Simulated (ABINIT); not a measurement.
# BeSe (F-43m): G0W0 in ABINIT against the k mesh

How does the gap of BeSe (F-43m) converge in the k mesh?

Program: ABINIT 10.8.3. Level of theory: PBE and many-body steps on it, plane waves. Results are calculated unless marked as measured.

The database entry behind the starting cell differs from later determinations by our own check (about 1.3 % short), so it need not match the best structure at ambient conditions.

### 1. The starting structure

Symmetry: F-43m, No. 216, cubic system. The conventional cell has a = 5.070 Å, b = 5.070 Å, c = 5.070 Å, α = 90.00°, β = 90.00°, γ = 90.00°. Nearest to Be lie 4 Se at 2.20 Å. Nearest to Se lie 4 Be at 2.20 Å. Farther neighbours and most contacts between anions are not listed.

The cell and positions come from the Crystallography Open Database and are kept as given unless a step says otherwise.

### 2. Empty states on the mesh, 4×4×4 mesh, 91 bands

This step: ABINIT 10.8.3; DFT, PBE, plane waves, norm-conserving pseudopotentials.

The sums over transitions need many empty states on a uniform mesh; this step solves for them.

run.abi

```
acell 3*1.0 Angstrom
rprim 
  -0.000000000000 2.535000000000 2.535000000000
  2.535000000000 0.000000000000 2.535000000000
  2.535000000000 2.535000000000 -0.000000000000
ntypat 2
znucl 4 34
natom 2
typat 1 2
xred 
  0.000000000000 0.000000000000 0.000000000000
  0.250000000000 0.250000000000 0.250000000000
pp_dirpath "pseudos"
pseudos "Be.upf, Se.upf"
ecut 39
ngkpt 4 4 4
nshiftk 1
shiftk 0 0 0
kptopt 1
chksymbreak 0
irdden 1
istwfk *1
nband 91
prtvol 0
optdriver 6
gwr_task "HDIAGO"
paral_kgb 0
occopt 1
indata_prefix "in"
outdata_prefix "out"
tmpdata_prefix "tmp"
```

Command:

```console
$ OMP_NUM_THREADS=1 mpirun -n 4 abinit run.abi > log
```

Numbers of over 12 decimals in the logs are rounded to 6 here.

Output:

```text
.Version 10.8.3 of ABINIT. v10.8.2 released Aug 2026.

 Symmetries : space group F-4 3 m (#216); Bravais cF (face-center cubic)
[... echo of the input left out ...]
== DATASET  1 ==================================================================
-   mpi_nproc: 4, omp_nthreads: 1 (-1 if OMP is not activated)

--- !DatasetInfo
iteration_state: {dtset: 1, }
dimensions: {natom: 2, nkpt: 8, mband: 91, nsppol: 1, nspinor: 1, nspden: 1, mpw: 2637, }
cutoff_energies: {ecut:  39.0, pawecutdg:  -1.0, }
[...]
Indirect band gap semiconductor
 Fundamental gap:     2.536 (eV)
   VBM:     4.095 (eV) at k: [ 0.0000E+00,  0.0000E+00,  0.0000E+00]
   CBM:     6.631 (eV) at k: [ 5.0000E-01,  5.0000E-01,  0.0000E+00]
 Direct gap:         4.698 (eV) at k: [ 0.0000E+00,  0.0000E+00,  0.0000E+00]

== END DATASET(S) ==============================================================
================================================================================

 -outvars: echo values of variables after computation  --------
           etotal      0.0000000000E+00
            nband          91
             nkpt           8
          spgroup         216
 [... the other variables as echoed above ...]

 Calculation completed.
```

It took 44 s on 4 MPI ranks of Arm Neoverse N1, shared host; peak memory 1.6 GiB.

This step gave:

| Property | Result |
| --- | --- |
| gap | 2.536 eV |
| k of the valence top | 0, 0, 0 |
| k of the conduction bottom | 0.5, 0.5, 0 |
| least direct gap | 4.698 eV |
| k points computed | 8 |
| lowest point of the top converged band, above the valence top | 89.3830 eV |

On this mesh the gap is 2.536 eV.

The density comes from a self-consistent run that is not shown.

### 3. Empty states on the mesh, 2×2×2 mesh, 32 bands

Changes to run.abi since step 2:

```diff
@@ -15,3 +15,3 @@
 ecut 39
-ngkpt 4 4 4
+ngkpt 2 2 2
 nshiftk 1
@@ -20,10 +20,10 @@
 chksymbreak 0
+iscf -2
 irdden 1
 istwfk *1
-nband 91
+nband 32
+nbdbuf 4
+tolwfr 1e-09
+nstep 60
 prtvol 0
-optdriver 6
-gwr_task "HDIAGO"
-paral_kgb 0
-occopt 1
 indata_prefix "in"
```

Output:

```text
.Version 10.8.3 of ABINIT. v10.8.2 released Aug 2026.

 Symmetries : space group F-4 3 m (#216); Bravais cF (face-center cubic)
[... echo of the input left out ...]
== DATASET  1 ==================================================================
-   mpi_nproc: 4, omp_nthreads: 1 (-1 if OMP is not activated)
-    --> not optimal distribution: autoparal keyword recommended in input file <--

--- !DatasetInfo
iteration_state: {dtset: 1, }
dimensions: {natom: 2, nkpt: 3, mband: 32, nsppol: 1, nspinor: 1, nspden: 1, mpw: 2637, }
cutoff_energies: {ecut:  39.0, pawecutdg:  -1.0, }
[...]
0.61793    0.69316    0.69316    0.69316    0.85653    1.21086    1.21086    1.21086
   1.37494    1.37494    1.37494    1.43915    1.43915    1.44220    1.44220    1.44220
 prteigrs : prtvol=0 or 1, do not print more k-points.

== END DATASET(S) ==============================================================
================================================================================

 -outvars: echo values of variables after computation  --------
            nband          32
             nkpt           3
          spgroup         216
 [... the other variables as echoed above ...]

 Calculation completed.
```

Wall time 4.7 s (4 MPI ranks); peak memory 0.24 GiB.

Numbers from this step:

- gap: 2.536 eV
- k of the valence top: 0, 0, 0
- k of the conduction bottom: 0.5, 0.5, 0
- least direct gap: 4.698 eV
- k points computed: 3
- lowest point of the top converged band, above the valence top: 28.72 eV

On this mesh the gap is 2.536 eV.

### 4. Empty states on the mesh, 6×6×6 mesh, 32 bands

Changes to run.abi since step 3:

```diff
@@ -15,3 +15,3 @@
 ecut 39
-ngkpt 2 2 2
+ngkpt 6 6 6
 nshiftk 1
```

Output:

```text
.Version 10.8.3 of ABINIT. v10.8.2 released Aug 2026.

 Symmetries : space group F-4 3 m (#216); Bravais cF (face-center cubic)
[... echo of the input left out ...]
== DATASET  1 ==================================================================
-   mpi_nproc: 4, omp_nthreads: 1 (-1 if OMP is not activated)

--- !DatasetInfo
iteration_state: {dtset: 1, }
dimensions: {natom: 2, nkpt: 16, mband: 32, nsppol: 1, nspinor: 1, nspden: 1, mpw: 2637, }
cutoff_energies: {ecut:  39.0, pawecutdg:  -1.0, }
[...]
0.61793    0.69316    0.69316    0.69316    0.85653    1.21086    1.21086    1.21086
   1.37494    1.37494    1.37494    1.43915    1.43915    1.44220    1.44220    1.44220
 prteigrs : prtvol=0 or 1, do not print more k-points.

== END DATASET(S) ==============================================================
================================================================================

 -outvars: echo values of variables after computation  --------
            nband          32
             nkpt          16
          spgroup         216
 [... the other variables as echoed above ...]

 Calculation completed.
```

Run time: 11 s. Hardware: 4 MPI ranks; peak memory 0.26 GiB.

Numbers from this step:

```yaml
gap: 2.536 eV
k_of_the_valence_top: 0, 0, 0
k_of_the_conduction_bottom: 0.5, 0.5, 0
least_direct_gap: 4.698 eV
k_points_computed: 16
lowest_point_of_the_top_converged_band_above_the_valence_top: 28.72 eV
```

On this mesh the gap is 2.536 eV.

### 5. Empty states on the mesh, 8×8×8 mesh, 32 bands

Changes to run.abi since step 4:

```diff
@@ -15,3 +15,3 @@
 ecut 39
-ngkpt 6 6 6
+ngkpt 8 8 8
 nshiftk 1
```

Output:

```text
.Version 10.8.3 of ABINIT. v10.8.2 released Aug 2026.

 Symmetries : space group F-4 3 m (#216); Bravais cF (face-center cubic)
[... echo of the input left out ...]
== DATASET  1 ==================================================================
-   mpi_nproc: 4, omp_nthreads: 1 (-1 if OMP is not activated)

--- !DatasetInfo
iteration_state: {dtset: 1, }
dimensions: {natom: 2, nkpt: 29, mband: 32, nsppol: 1, nspinor: 1, nspden: 1, mpw: 2637, }
cutoff_energies: {ecut:  39.0, pawecutdg:  -1.0, }
[...]
0.61793    0.69316    0.69316    0.69316    0.85653    1.21086    1.21086    1.21086
   1.37494    1.37494    1.37494    1.43915    1.43915    1.44220    1.44220    1.44220
 prteigrs : prtvol=0 or 1, do not print more k-points.

== END DATASET(S) ==============================================================
================================================================================

 -outvars: echo values of variables after computation  --------
            nband          32
             nkpt          29
          spgroup         216
 [... the other variables as echoed above ...]

 Calculation completed.
```

The job ended after 20 s (4 MPI ranks; peak memory 0.28 GiB; 81 s of CPU time).

This step gave:

| Property | Result |
| --- | --- |
| gap | 2.536 eV |
| k of the valence top | 0, 0, 0 |
| k of the conduction bottom | 0.5, 0.5, 0 |
| least direct gap | 4.698 eV |
| k points computed | 29 |
| lowest point of the top converged band, above the valence top | 28.72 eV |

On this mesh the gap is 2.536 eV.

### 6. Screening, 2×2×2 mesh, 28 bands, screening to 106.1 eV

The RPA dielectric matrix is built and inverted for each q.

This step: RPA screening on PBE, plane waves, norm-conserving pseudopotentials.

Changes to run.abi since step 5:

```diff
@@ -15,3 +15,3 @@
 ecut 39
-ngkpt 8 8 8
+ngkpt 2 2 2
 nshiftk 1
@@ -20,10 +20,11 @@
 chksymbreak 0
-iscf -2
-irdden 1
 istwfk *1
-nband 32
-nbdbuf 4
-tolwfr 1e-09
-nstep 60
-prtvol 0
+occopt 1
+irdwfk 1
+optdriver 3
+nband 28
+ecuteps 3.9
+inclvkb 2
+awtr 1
+symchi 1
 indata_prefix "in"
```

Output:

```text
.Version 10.8.3 of ABINIT. v10.8.2 released Aug 2026.

 Symmetries : space group F-4 3 m (#216); Bravais cF (face-center cubic)
[... echo of the input left out ...]
== DATASET  1 ==================================================================
-   mpi_nproc: 4, omp_nthreads: 1 (-1 if OMP is not activated)

--- !DatasetInfo
iteration_state: {dtset: 1, }
dimensions: {natom: 2, nkpt: 3, mband: 28, nsppol: 1, nspinor: 1, nspden: 1, mpw: 2637, }
cutoff_energies: {ecut:  39.0, pawecutdg:  -1.0, }
electrons: {nelect:   2.00000000E+01, charge:   0.00000000E+00, occopt:   1.00000000E+00, tsmear:   1.00000000E-02, }

 SCREENING: Calculation of the susceptibility and dielectric matrices

 Based on a program developped by R.W. Godby, V. Olevano, G. Onida, and L. Reining.
 Incorporated in ABINIT by V. Olevano, G.-M. Rignanese, and M. Torrent.
.Using double precision arithmetic ; gwpc =  8

[... cell and pseudopotentials left out ...]
--------------------------------------------------------------------------------

 ==== K-mesh for the wavefunctions ====
 Number of points in the irreducible wedge :     3
[... list of points left out ...]
 Together with 24 symmetry operations and time-reversal symmetry
 yields     8 points in the full Brillouin Zone.

 ==== Q-mesh for the screening function ====
 Number of points in the irreducible wedge :     3
[... list of points left out ...]
 Together with 24 symmetry operations and time-reversal symmetry
 yields     8 points in the full Brillouin Zone.

 setmesh: FFT mesh size selected  =    25x   25x   25
          total number of points  =        15625

 vcoul_init : cutoff-mode = AUXILIARY_FUNCTION
 q-points for optical limit:   1
     1)      0.000010    0.000020    0.000030

- screening: taking advantage of time-reversal symmetry
- Maximum band index for partially occupied states nbvw = 10
- Remaining bands to be divided among processors   nbcw = 18
- Number of bands treated by each node ~4

 Number of electrons calculated from density =   20.0000; Expected =   20.0000
 average of density, n =  0.090964
 r_s =    1.3794
 omega_plasma =   29.0931 [eV]

 calculating chi0 at frequencies [eV] :
  1    0.000000E+00    0.000000E+00
  2    0.000000E+00    2.909312E+01

--------------------------------------------------------------------------------
  q-point number  1        q = ( 0.000000, 0.000000, 0.000000) [r.l.u.]
--------------------------------------------------------------------------------
[... chi0 elements left out ...]
 For q-point:  0.000010 0.000020 0.000030
  dielectric constant =  12.6836
  dielectric constant without local fields =  14.7759

  Average fulfillment of the sum rule on Im[epsilon] for q-point    1 :     26.35  [%]
[... wings left out ...]
  q-point number  2        q = ( 0.500000, 0.000000, 0.000000) [r.l.u.]
--------------------------------------------------------------------------------
[... chi0 elements left out ...]
  Average fulfillment of the sum rule on Im[epsilon] for q-point    2 :     37.26  [%]

 [... 1 further q-points ...]
```

Wall time 3 s (4 MPI ranks); peak memory 0.09 GiB; 12 s of CPU time.

Numbers from this step:

```
ε∞ with local fields, on this mesh, along the program's q direction : 12.68
the same without local fields                                       : 14.78
plasma frequency                                                    : 29.09 eV
plane waves in the screening matrix                                 : 65
```

Local fields lower ε∞ by 14 %. On a Γ-centred mesh this coarse the value itself is usually too large, while a short band sum pulls it down.

### 7. 2×2×2

This step: G0W0 on PBE, plane waves, norm-conserving pseudopotentials.

Changes to run.abi since step 6:

```diff
@@ -23,8 +23,17 @@
 irdwfk 1
-optdriver 3
+optdriver 4
 nband 28
+gwcalctyp 0
+ecutsigx 39
+symsigma 1
+nkptgw 2
+kptgw 
+  0.0000000000 0.0000000000 0.0000000000
+  0.5000000000 0.5000000000 0.0000000000
+bdgw 
+  8 14
+  9 12
 ecuteps 3.9
-inclvkb 2
-awtr 1
-symchi 1
+irdscr 1
+ppmodel 1
 indata_prefix "in"
```

Output:

```text
.Version 10.8.3 of ABINIT. v10.8.2 released Aug 2026.

 Symmetries : space group F-4 3 m (#216); Bravais cF (face-center cubic)
[... echo of the input left out ...]
== DATASET  1 ==================================================================
-   mpi_nproc: 4, omp_nthreads: 1 (-1 if OMP is not activated)

--- !DatasetInfo
iteration_state: {dtset: 1, }
dimensions: {natom: 2, nkpt: 3, mband: 28, nsppol: 1, nspinor: 1, nspden: 1, mpw: 2637, }
cutoff_energies: {ecut:  39.0, pawecutdg:  -1.0, }
electrons: {nelect:   2.00000000E+01, charge:   0.00000000E+00, occopt:   1.00000000E+00, tsmear:   1.00000000E-02, }

 SIGMA: Calculation of the GW corrections

 Based on a program developped by R.W. Godby, V. Olevano, G. Onida, and L. Reining.
 Incorporated in ABINIT by V. Olevano, G.-M. Rignanese, and M. Torrent.
.Using double precision arithmetic ; gwpc =  8

[... cell and pseudopotentials left out ...]
--------------------------------------------------------------------------------

 ==== K-mesh for the wavefunctions ====
 Number of points in the irreducible wedge :     3
[... list of points left out ...]
 Together with 24 symmetry operations and time-reversal symmetry
 yields     8 points in the full Brillouin Zone.

 ==== Q-mesh for screening function ====
 Number of points in the irreducible wedge :     3
[... list of points left out ...]
 Together with 24 symmetry operations and time-reversal symmetry
 yields     8 points in the full Brillouin Zone.

 vcoul_init : cutoff-mode = AUXILIARY_FUNCTION
 q-points for optical limit:   1
     1)      0.000010    0.000020    0.000030
 setmesh: FFT mesh size selected  =    40x   40x   40
          total number of points  =        64000

 Number of electrons calculated from density =   20.0000; Expected =   20.0000
 average of density, n =  0.090964
 r_s =    1.3794
 omega_plasma =   29.0931 [eV]

 === KS Band Gaps ===
  >>>> For spin  1
   Minimum direct gap =   4.6980 [eV], located at k-point      :   0.0000  0.0000  0.0000
   Fundamental gap    =   2.5364 [eV], Top of valence bands at :   0.0000  0.0000  0.0000
                                       Bottom of conduction at :   0.5000  0.5000  0.0000
 SIGMA fundamental parameters:
 PLASMON POLE MODEL  1
 number of plane-waves for SigmaX                 2637
 number of plane-waves for SigmaC and W             65
 number of plane-waves for wavefunctions          2637
 number of bands                                    28
 number of independent spin polarizations            1
 number of spinorial components                      1
 number of k-points in IBZ                           3
 number of q-points in IBZ                           3
 number of symmetry operations                      24
 number of k-points in BZ                            8
 number of q-points in BZ                            8
 number of frequencies for dSigma/dE                 9
 frequency step for dSigma/dE [eV]                0.25
 number of omega for Sigma on real axis              0
 max omega for Sigma on real axis  [eV]           0.00
 zcut for avoiding poles [eV]                     0.10

 EPSILON^-1 parameters (SCR file):
 dimension of the eps^-1 matrix on file             65
 dimension of the eps^-1 matrix used                65
 number of plane-waves for wavefunctions          2637
 number of bands                                    28
 number of q-points in IBZ                           3
 number of frequencies                               2
 number of real frequencies                          1
 number of imag frequencies                          1

 matrix elements of self-energy operator (all in [eV])

 Perturbative Calculation

--- !SelfEnergy_ee
iteration_state: {dtset: 1, }
kpoint     : [   0.000,    0.000,    0.000, ]
spin       : 1
KS_gap     :    4.698
QP_gap     :    6.227
Delta_QP_KS:    1.529
data: !SigmaeeData |
     Band     E0 <VxcDFT>   SigX SigC(E0)      Z dSigC/dE  Sig(E)    E-E0       E
        8   4.095 -14.441 -18.243   3.026   0.826  -0.211 -15.081  -0.640   3.455
        9   4.095 -14.441 -18.243   3.026   0.826  -0.211 -15.081  -0.640   3.455
       10   4.095 -14.441 -18.243   3.026   0.826  -0.211 -15.081  -0.640   3.455
       11   8.793 -12.172  -6.993  -4.109   0.831  -0.203 -11.283   0.889   9.682
       12   9.119 -10.814  -5.205  -3.851   0.831  -0.203  -9.353   1.460  10.579
       13   9.119 -10.814  -5.205  -3.851   0.831  -0.203  -9.353   1.460  10.579
       14   9.119 -10.814  -5.205  -3.851   0.831  -0.203  -9.353   1.460  10.579

--- !SelfEnergy_ee
iteration_state: {dtset: 1, }
kpoint     : [   0.500,    0.500,    0.000, ]
spin       : 1
KS_gap     :    5.347
QP_gap     :    6.822
Delta_QP_KS:    1.476
data: !SigmaeeData |
     Band     E0 <VxcDFT>   SigX SigC(E0)      Z dSigC/dE  Sig(E)    E-E0       E
        9   1.285 -12.830 -16.640   2.973   0.817  -0.223 -13.514  -0.684   0.601
       10   1.285 -12.830 -16.640   2.973   0.817  -0.223 -13.514  -0.684   0.601
       11   6.631  -9.175  -4.469  -3.764   0.840  -0.190  -8.383   0.792   7.423
       12   8.295 -10.099  -4.948  -3.737   0.837  -0.195  -8.916   1.183   9.478

== END DATASET(S) ==============================================================
================================================================================

 -outvars: echo values of variables after computation  --------
           etotal      0.0000000000E+00
            nband          28
             nkpt           3
          spgroup         216
 [... the other variables as echoed above ...]

 Calculation completed.
```

It took 3.1 s on 4 MPI ranks; peak memory 0.3 GiB.

This step gave:

```
G0W0 gap on the points computed              : 3.968 eV
starting gap on the mesh                     : 2.536 eV
k of the valence top                         : 0, 0, 0
k of the conduction bottom                   : 0.5, 0.5, 0
Z at the valence top                         : 0.826
Z at the conduction bottom                   : 0.84
least direct G0W0 gap on the computed points : 6.227 eV
```

[end of part 1 of 2]

[Paths, hosts, dates, memory and timing lines, banners, echoed tables and standing remarks are left out of the program output.]

[Logs are printed without paths, hosts, clocks, repeated set-up lines and the standing remarks that a program may print on its own settings, such as how far it seeks lower states.]

[Runs of the session that timed out or met a known fault of the program may be left out.]

[Hosts, paths, dates, database ids (printed as entryN), source tags and the programs' standing remarks are cut or masked in the printed files.]

[G0W0 gaps are taken among the corrected bands and points alone; a level outside them can change the order at an edge.]

[Where the unnamed code stands beside ABINIT at settings called matched, ABINIT's density can come from a denser mesh and the files from another edition; pairs whose starting gaps differed by over 0.03 eV were left out, so agreement reads better than it is.]
